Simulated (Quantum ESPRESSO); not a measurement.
**MgS (Fm-3m): cell and dielectric tensors by ph.x**

Aim: the relaxed cell of MgS (Fm-3m) and its electronic and static dielectric tensors, which screen a charged defect from its periodic copies.

Main program and level: Quantum ESPRESSO 7.5; Quantum ESPRESSO plane-wave DFT, PBEsol, GBRV 1.5 PBEsol potentials.

## (1) Set-up

The structure is cubic, space group Fm-3m (No. 225). Conventional cell: a = 5.209 Å, b = 5.209 Å, c = 5.209 Å, α = 90.00°, β = 90.00°, γ = 90.00°. Nearest to Mg lie 6 S at 2.60 Å. Nearest to S lie 6 Mg at 2.60 Å. Farther neighbours and most contacts between anions are not listed.

## (2) Relaxing cell and atoms

Linear response needs a structure at rest, so cell and atoms are relaxed first, and a last SCF run takes the basis of the final cell.

Input file pw.in:

```
&CONTROL
  calculation = 'vc-relax'
  prefix = 'pwscf'
  outdir = './tmp'
  pseudo_dir = './pseudo'
  tprnfor = .true.
  tstress = .true.
  disk_io = 'low'
  nstep = 70
  forc_conv_thr = 0.00019
  etot_conv_thr = 0.0001
/
&SYSTEM
  ibrav = 0
  nat = 2
  ntyp = 2
  ecutwfc = 40
  ecutrho = 324
  nbnd = 12
  occupations = 'fixed'
/
&ELECTRONS
  conv_thr = 2d-09
  electron_maxstep = 100
  mixing_beta = 0.5
/
&IONS
  ion_dynamics = 'bfgs'
/
&CELL
  press_conv_thr = 0.3
/
ATOMIC_SPECIES
Mg    24.3050 mg_pbesol_v1.4.uspp.F.UPF
S     32.0600 s_pbesol_v1.4.uspp.F.UPF
CELL_PARAMETERS angstrom
   0.0000000000    2.6043976000    2.6043976000
   2.6043976000    0.0000000000    2.6043976000
   2.6043976000    2.6043976000    0.0000000000
ATOMIC_POSITIONS crystal
Mg     0.0000000000    0.0000000000    0.0000000000
S      0.5000000000    0.5000000000    0.5000000000
K_POINTS automatic
9 9 9 0 0 0
```

Launch:

```console
$ OMP_NUM_THREADS=1 mpirun -n 4 pw.x -nk 4 -in pw.in > pw.out
```

The program printed:

```text
[shortened: banners, details of potentials and solvers, and blank lines are left out]
     Message from routine setup:
     using ibrav=0 with symmetry is DISCOURAGED, use correct ibrav instead
     K-points division:     npool     =       4
     G-vector sticks info
     bravais-lattice index     =            0
     lattice parameter (alat)  =       6.9602  a.u.
     unit-cell volume          =     238.4232 (a.u.)^3
     number of atoms/cell      =            2
     number of atomic types    =            2
     number of electrons       =        16.00
     number of Kohn-Sham states=           12
     kinetic-energy cutoff     =      40.0000  Ry
     charge density cutoff     =     324.0000  Ry
     scf convergence threshold =      2.0E-09
     mixing beta               =       0.5000
     number of iterations used =            8  plain     mixing
     energy convergence thresh.=      1.0E-04
     force convergence thresh. =      1.9E-04
     press convergence thresh. =      3.0E-01
     Exchange-correlation= SLA  PW   PSX  PSC
                           (   1   4  10   8   0   0   0)
     nstep                     =           70
     crystal axes: (cart. coord. in units of alat)
               a(1) = (   0.000000   0.707107   0.707107 )
               a(2) = (   0.707107   0.000000   0.707107 )
               a(3) = (   0.707107   0.707107   0.000000 )
     PseudoPot. # 1 for Mg read from file:
     mg_pbesol_v1.4.uspp.F.UPF
     Pseudo is Ultrasoft, Zval = 10.0
[...]
PseudoPot. # 2 for S  read from file:
     s_pbesol_v1.4.uspp.F.UPF
     Pseudo is Ultrasoft + core correction, Zval =  6.0
[...]
atomic species   valence    mass     pseudopotential
     Mg               10.00    24.30500     Mg( 1.00)
     S                 6.00    32.06000     S ( 1.00)
     48 Sym. Ops., with inversion, found
     site n.     atom                  positions (alat units)
         1        Mg     tau(   1) = (   0.0000000   0.0000000   0.0000000  )
         2        S      tau(   2) = (   0.7071068   0.7071068   0.7071068  )
     number of k points=    35
                       cart. coord. in units 2pi/alat
        k(    1) = (   0.0000000   0.0000000   0.0000000), wk =   0.0027435
        k(    2) = (   0.0785674   0.0785674  -0.0785674), wk =   0.0219479
[...]
Dense  grid:    23505 G-vectors     FFT dimensions: (  40,  40,  40)
     Smooth grid:     8099 G-vectors     FFT dimensions: (  30,  30,  30)
     starting charge      15.6997, renormalised to      16.0000
     Self-consistent Calculation
     iteration #  1     ecut=    40.00 Ry     beta= 0.50
     total energy              =    -149.32227107 Ry
     estimated scf accuracy    <       0.15542069 Ry
     iteration #  2     ecut=    40.00 Ry     beta= 0.50
[...]
total energy              =    -149.34598775 Ry
     estimated scf accuracy    <          6.5E-09 Ry
     iteration #  8     ecut=    40.00 Ry     beta= 0.50
[...]
k = 0.0000 0.0000 0.0000 (   965 PWs)   bands (ev):
   -68.2237 -35.1796 -35.1796 -35.1796  -6.5165   6.1442   6.1442   6.1442
     9.7132  13.9600  13.9600  13.9600
          k = 0.0786 0.0786-0.0786 (   995 PWs)   bands (ev):
   -68.2236 -35.1803 -35.1797 -35.1797  -6.3953   5.2630   6.0622   6.0622
    10.4050  13.6667  14.1751  14.1752
     [... the bands of further k-points are left out ...]
     highest occupied, lowest unoccupied level (ev):     6.1442    8.9735
!    total energy              =    -149.34598775 Ry
     estimated scf accuracy    <          3.3E-10 Ry
[...]
convergence has been achieved in   8 iterations
     Forces acting on atoms (cartesian axes, Ry/au):
     atom    1 type  1   force =     0.00000000    0.00000000   -0.00000000
     atom    2 type  2   force =     0.00000000    0.00000000    0.00000000
     Total force =     0.000000     Total SCF correction =     0.000000
          total   stress  (Ry/bohr**3)                   (kbar)     P=      -12.16
  -0.00008264   0.00000000   0.00000000          -12.16        0.00        0.00
   0.00000000  -0.00008264  -0.00000000            0.00      -12.16       -0.00
[...]
number of scf cycles    =   1
     number of bfgs steps    =   0
     enthalpy           new  =    -149.3459877537 Ry
     new trust radius        =       0.0063798244 bohr
[...]
new unit-cell volume =    236.94856 a.u.^3 (    35.11215 Ang^3 )
[...]
CELL_PARAMETERS (angstrom)
   0.000000000   2.599017234   2.599017234
   2.599017234   0.000000000   2.599017234
[...]
ATOMIC_POSITIONS (crystal)
Mg              -0.0000000000        0.0000000000        0.0000000000
S                0.5000000000        0.5000000000        0.5000000000
[...]
Self-consistent Calculation
[...]
k = 0.0000 0.0000 0.0000 (   965 PWs)   bands (ev):
[...]
k = 0.0790 0.0790-0.0790 (   995 PWs)   bands (ev):
[...]
[... the bands of further k-points are left out ...]
     highest occupied, lowest unoccupied level (ev):     6.3222    9.1835
!    total energy              =    -149.34614996 Ry
[...]
convergence has been achieved in   5 iterations
     Forces acting on atoms (cartesian axes, Ry/au):
[...]
Total force =     0.000000     Total SCF correction =     0.000000
          total   stress  (Ry/bohr**3)                   (kbar)     P=       -0.55
[...]
number of scf cycles    =   3
     number of bfgs steps    =   2
     enthalpy           old  =    -149.3460878963 Ry
     enthalpy           new  =    -149.3461499607 Ry
     CASE: enthalpy          _new < enthalpy          _old
     new trust radius        =       0.0007317921 bohr
[...]
new unit-cell volume =    234.57993 a.u.^3 (    34.76116 Ang^3 )
[...]
CELL_PARAMETERS (angstrom)
[...]
ATOMIC_POSITIONS (crystal)
[...]
Self-consistent Calculation
[...]
c_bands:  2 eigenvalues not converged
[...]
End of self-consistent calculation
          k = 0.0000 0.0000 0.0000 (   965 PWs)   bands (ev):
   -68.0032 -34.9600 -34.9600 -34.9600  -6.4238   6.3305   6.3305   6.3305
    10.0265  14.1355  14.1355  14.1355
          k = 0.0790 0.0790-0.0790 (   980 PWs)   bands (ev):
   -68.0032 -34.9609 -34.9602 -34.9602  -6.2995   5.4414   6.2456   6.2456
    10.7129  13.8523  14.3566  14.3567
     [... the bands of further k-points are left out ...]
     highest occupied, lowest unoccupied level (ev):     6.3305    9.1933
!    total energy              =    -149.34614887 Ry
[...]
The total energy is the sum of the following terms:
     one-electron contribution =     -98.07413157 Ry
     hartree contribution      =      50.89636045 Ry
     xc contribution           =     -25.11959430 Ry
     ewald contribution        =     -77.04878345 Ry
     convergence has been achieved in   9 iterations
     Forces acting on atoms (cartesian axes, Ry/au):
     atom    1 type  1   force =    -0.00000000    0.00000000   -0.00000000
     atom    2 type  2   force =    -0.00000000   -0.00000000    0.00000000
     Total force =     0.000000     Total SCF correction =     0.000000
          total   stress  (Ry/bohr**3)                   (kbar)     P=       -0.00
  -0.00000001   0.00000000   0.00000000           -0.00        0.00        0.00
   0.00000000  -0.00000001   0.00000000            0.00       -0.00        0.00
[...]
JOB DONE.
```

Elapsed: 21 s, on 4 MPI ranks of Arm Neoverse N1, shared host; peak memory 0.32 GiB; 85 s of CPU time.

The volume goes from 35.33 to 34.76 Å³, a change of -1.6 %.

## (3) Response to a field and to displacements

After an SCF run on the relaxed cell, ph.x solves the response to a uniform field (electronic tensor, Born charges) and to each displacement at the zone centre; dynmat.x imposes the sum rule and adds the polar modes' share, which gives the static tensor.

Input file pw.in:

```
&CONTROL
  calculation = 'scf'
  prefix = 'pwscf'
  outdir = './tmp'
  pseudo_dir = './pseudo'
  tprnfor = .true.
  disk_io = 'low'
/
&SYSTEM
  ibrav = 0
  nat = 2
  ntyp = 2
  ecutwfc = 40
  ecutrho = 324
  nbnd = 12
  occupations = 'fixed'
/
&ELECTRONS
  conv_thr = 2d-09
  electron_maxstep = 100
  mixing_beta = 0.5
/
ATOMIC_SPECIES
Mg    24.3050 mg_pbesol_v1.4.uspp.F.UPF
S     32.0600 s_pbesol_v1.4.uspp.F.UPF
CELL_PARAMETERS angstrom
   0.0000000000    2.5903279360    2.5903279360
   2.5903279360    0.0000000000    2.5903279360
   2.5903279360    2.5903279360    0.0000000000
ATOMIC_POSITIONS crystal
Mg     0.0000000000    0.0000000000    0.0000000000
S      0.5000000000    0.5000000000    0.5000000000
K_POINTS automatic
8 8 8 0 0 0
```

Input file ph.in:

```
dielectric tensors
&INPUTPH
  prefix = 'pwscf'
  outdir = './tmp'
  tr2_ph = 1d-15
  epsil = .true.
  trans = .true.
  fildyn = 'dyn'
  alpha_mix(1) = 0.5
/
0.0 0.0 0.0
```

Input file dynmat.in:

```
&INPUT
  fildyn = 'dyn'
  asr = 'crystal'
  lperm = .true.
/
```

Launch:

```console
$ OMP_NUM_THREADS=1 mpirun -n 4 pw.x -nk 4 -in pw.in > pw.out
$ OMP_NUM_THREADS=1 mpirun -n 4 ph.x -nk 4 -in ph.in > ph.out
$ OMP_NUM_THREADS=1 dynmat.x -in dynmat.in > dynmat.out
```

The program printed:

```text
[shortened: banners, details of potentials and solvers, and blank lines are left out]
[banner, memory and clock lines left out]
     ./tmp/pwscf.save/
     IMPORTANT: XC functional enforced from input :
     Exchange-correlation= PBESOL
                           (   1   4  10   8   0   0   0)
     Any further DFT definition will be discarded
     Please, verify this is what you really want
     G-vector sticks info
     Number and degeneracy of irreps per q-point
       N         xq(1)         xq(2)         xq(3)   N irreps
       1   0.000000000   0.000000000   0.000000000       2
        3   3
     Calculation of q =    0.0000000   0.0000000   0.0000000
     dielectric tensors
     bravais-lattice index     =            0
     lattice parameter (alat)  =       6.9226  a.u.
     unit-cell volume          =     234.5799 (a.u.)^3
     number of atoms/cell      =            2
     number of atomic types    =            2
     kinetic-energy cut-off    =      40.0000  Ry
     charge density cut-off    =     324.0000  Ry
     convergence threshold     =      1.0E-15
     beta                      =       0.5000
     number of iterations used =            4
     Exchange-correlation= PBESOL
                           (   1   4  10   8   0   0   0)
     crystal axes: (cart. coord. in units of alat)
               a(1) = (  0.0000  0.7071  0.7071 )
               a(2) = (  0.7071  0.0000  0.7071 )
               a(3) = (  0.7071  0.7071  0.0000 )
     Atoms inside the unit cell:
     site n.  atom      mass           positions (alat units)
        1  Mg     24.3050   tau(    1) = (    0.00000    0.00000    0.00000  )
        2  S      32.0600   tau(    2) = (    0.70711    0.70711    0.70711  )
     Computing dynamical matrix for
                    q = (   0.0000000   0.0000000   0.0000000 )
     49 Sym.Ops. (with q -> -q+G )
     G cutoff =  393.2987  (  23049 G-vectors)     FFT grid: ( 40, 40, 40)
     G cutoff =  194.2216  (   7991 G-vectors)  smooth grid: ( 27, 27, 27)
     number of k points=    29
                       cart. coord. in units 2pi/alat
        k(    1) = (   0.0000000   0.0000000   0.0000000), wk =   0.0039062
        k(    2) = (   0.0883883   0.0883883  -0.0883883), wk =   0.0312500
[...]
PseudoPot. # 1 for Mg read from file:
     mg_pbesol_v1.4.uspp.F.UPF
     Pseudo is Ultrasoft, Zval = 10.0
[...]
PseudoPot. # 2 for S  read from file:
     s_pbesol_v1.4.uspp.F.UPF
     Pseudo is Ultrasoft + core correction, Zval =  6.0
[...]
Mode symmetry, O_h (m-3m)  point group:
     Electric field:
     Dielectric constant
     Born effective charges as d Force / d E
     Atomic displacements:
     There are    2 irreducible representations
     Representation     1      3 modes -  To be done
     Representation     2      3 modes -  To be done
     Alpha used in Ewald sum =   2.8000
     Electric Fields Calculation
      thresh= 1.000E-02 alpha_mix =  0.500 |ddv_scf|^2 =  2.482E-07
      thresh= 4.982E-05 alpha_mix =  0.500 |ddv_scf|^2 =  4.029E-09
      thresh= 6.347E-06 alpha_mix =  0.500 |ddv_scf|^2 =  7.314E-10
      thresh= 2.705E-06 alpha_mix =  0.500 |ddv_scf|^2 =  3.184E-12
      thresh= 1.784E-07 alpha_mix =  0.500 |ddv_scf|^2 =  4.490E-14
      thresh= 2.119E-08 alpha_mix =  0.500 |ddv_scf|^2 =  3.305E-15
      thresh= 5.749E-09 alpha_mix =  0.500 |ddv_scf|^2 =  1.571E-17
     End of electric fields calculation
          Dielectric constant in cartesian axis
          (       5.581949149      -0.000000000      -0.000000000 )
          (      -0.000000000       5.581949149      -0.000000000 )
          (      -0.000000000      -0.000000000       5.581949149 )
          Effective charges (d Force / dE) in cartesian axis without acoustic sum rule applied (asr)
           atom    1  Mg    Mean Z*:        2.31270
      Ex  (        2.31270       -0.00000       -0.00000 )
      Ey  (       -0.00000        2.31270       -0.00000 )
      Ez  (       -0.00000       -0.00000        2.31270 )
           atom    2  S     Mean Z*:       -2.32419
      Ex  (       -2.32419        0.00000       -0.00000 )
      Ey  (       -0.00000       -2.32419       -0.00000 )
      Ez  (       -0.00000        0.00000       -2.32419 )
          Effective charges Sum: Mean:       -0.01149
             -0.01149       -0.00000       -0.00000
              0.00000       -0.01149       -0.00000
[...]
Effective charges (d Force / dE) in cartesian axis with asr applied:
           atom    1  Mg    Mean Z*:        2.31844
      E*x (        2.31844       -0.00000       -0.00000 )
      E*y (        0.00000        2.31844       -0.00000 )
      E*z (       -0.00000       -0.00000        2.31844 )
           atom    2  S     Mean Z*:       -2.31844
      E*x (       -2.31844        0.00000        0.00000 )
      E*y (       -0.00000       -2.31844        0.00000 )
      E*z (        0.00000        0.00000       -2.31844 )
     Representation #   1 modes #   1   2   3
     Self-consistent Calculation
[...]
Self-consistent Calculation
      thresh= 1.000E-02 alpha_mix =  0.500 |ddv_scf|^2 =  2.468E-06
      thresh= 1.571E-04 alpha_mix =  0.500 |ddv_scf|^2 =  2.255E-07
      thresh= 4.749E-05 alpha_mix =  0.500 |ddv_scf|^2 =  3.165E-09
      thresh= 5.626E-06 alpha_mix =  0.500 |ddv_scf|^2 =  2.681E-10
      thresh= 1.637E-06 alpha_mix =  0.500 |ddv_scf|^2 =  2.083E-12
      thresh= 1.443E-07 alpha_mix =  0.500 |ddv_scf|^2 =  1.649E-14
      thresh= 1.284E-08 alpha_mix =  0.500 |ddv_scf|^2 =  1.834E-16
     End of self-consistent calculation
     Convergence has been achieved
     Number of q in the star =    1
     List of q in the star:
          1   0.000000000   0.000000000   0.000000000
          Dielectric constant in cartesian axis
          (       5.581949149      -0.000000000      -0.000000000 )
          (      -0.000000000       5.581949149      -0.000000000 )
          (      -0.000000000      -0.000000000       5.581949149 )
          Effective charges (d Force / dE) in cartesian axis without acoustic sum rule applied (asr)
           atom    1  Mg    Mean Z*:        2.31270
      Ex  (        2.31270       -0.00000       -0.00000 )
      Ey  (       -0.00000        2.31270       -0.00000 )
      Ez  (       -0.00000       -0.00000        2.31270 )
           atom    2  S     Mean Z*:       -2.32419
      Ex  (       -2.32419        0.00000       -0.00000 )
      Ey  (       -0.00000       -2.32419       -0.00000 )
      Ez  (       -0.00000        0.00000       -2.32419 )
          Effective charges Sum: Mean:       -0.01149
             -0.01149       -0.00000       -0.00000
              0.00000       -0.01149       -0.00000
[...]
Effective charges (d Force / dE) in cartesian axis with asr applied:
           atom    1  Mg    Mean Z*:        2.31844
      E*x (        2.31844       -0.00000       -0.00000 )
      E*y (        0.00000        2.31844       -0.00000 )
      E*z (       -0.00000       -0.00000        2.31844 )
           atom    2  S     Mean Z*:       -2.31844
      E*x (       -2.31844        0.00000        0.00000 )
      E*y (       -0.00000       -2.31844        0.00000 )
      E*z (        0.00000        0.00000       -2.31844 )
     Diagonalizing the dynamical matrix
     q = (    0.000000000   0.000000000   0.000000000 )
 **************************************************************************
     freq (    1) =      -0.576433 [THz] =     -19.227750 [cm-1]
     freq (    2) =      -0.576433 [THz] =     -19.227750 [cm-1]
     freq (    3) =      -0.576433 [THz] =     -19.227750 [cm-1]
     freq (    4) =       7.257666 [THz] =     242.089667 [cm-1]
     freq (    5) =       7.257666 [THz] =     242.089667 [cm-1]
     freq (    6) =       7.257666 [THz] =     242.089667 [cm-1]
 **************************************************************************
     Mode symmetry, O_h (m-3m)  point group:
     freq (   1-   3) =        -19.2  [cm-1]   --> T_1u G_15  G_4- I
     freq (   4-   6) =        242.1  [cm-1]   --> T_1u G_15  G_4- I
     INITIALIZATION:
     DIELECTRIC CONSTANT AND EFFECTIVE CHARGES:
     DYNAMICAL MATRIX:
      Additional routines
```

It took 93 s on 4 MPI ranks; peak memory 0.37 GiB.

dynmat.x ends with

```
# mode   [cm-1]    [THz]      IR
    1     -0.00   -0.0000    0.0000
    2     -0.00   -0.0000    0.0000
    3      0.00    0.0000    0.0000
    4    242.12    7.2587    8.9704
    5    242.12    7.2587    8.9704
    6    242.12    7.2587    8.9704

Electronic dielectric permittivity tensor (relative, adimensional)
         5.581949   -0.000000   -0.000000
        -0.000000    5.581949   -0.000000
        -0.000000   -0.000000    5.581949

 ... with zone-center polar mode contributions
        14.970428    0.000000    0.000000
         0.000000   14.970428   -0.000000
         0.000000   -0.000000   14.970428
```

Electronic dielectric tensor:

```
5.58 0.00 0.00
0.00 5.58 0.00
0.00 0.00 5.58
```

Static dielectric tensor:

```
14.97  0.00  0.00
 0.00 14.97  0.00
 0.00  0.00 14.97
```

Optical modes at the zone centre without the long-range field (cm⁻¹): 242, 242, 242.

## (4) Outcome

- electronic dielectric constant, mean: 5.58
- static dielectric constant, mean: 14.97
- lowest optical mode: 242 cm⁻¹
- highest optical mode without the long-range field: 242 cm⁻¹

What this shows: The electrons alone screen by 5.58 on average and the ions raise this to 14.97, so the ions give 63 % of the static constant. All optical modes are real, so the cell is stable against zone-centre distortions; other wavevectors weren't tested. Before the sum rule the lowest modes stood at -19 cm⁻¹, a measure of the numerical error of soft modes. A semilocal functional tends to give too large an electronic constant, the mesh wasn't converged for it, and all is harmonic and at 0 K.

[Logs are printed without paths, hosts, clocks, repeated set-up lines and the standing remarks that a program may print on its own settings, such as how far it seeks lower states.]

[Hosts, paths, dates, database ids (printed as entryN), source tags and the programs' standing remarks are cut or masked in the printed files.]
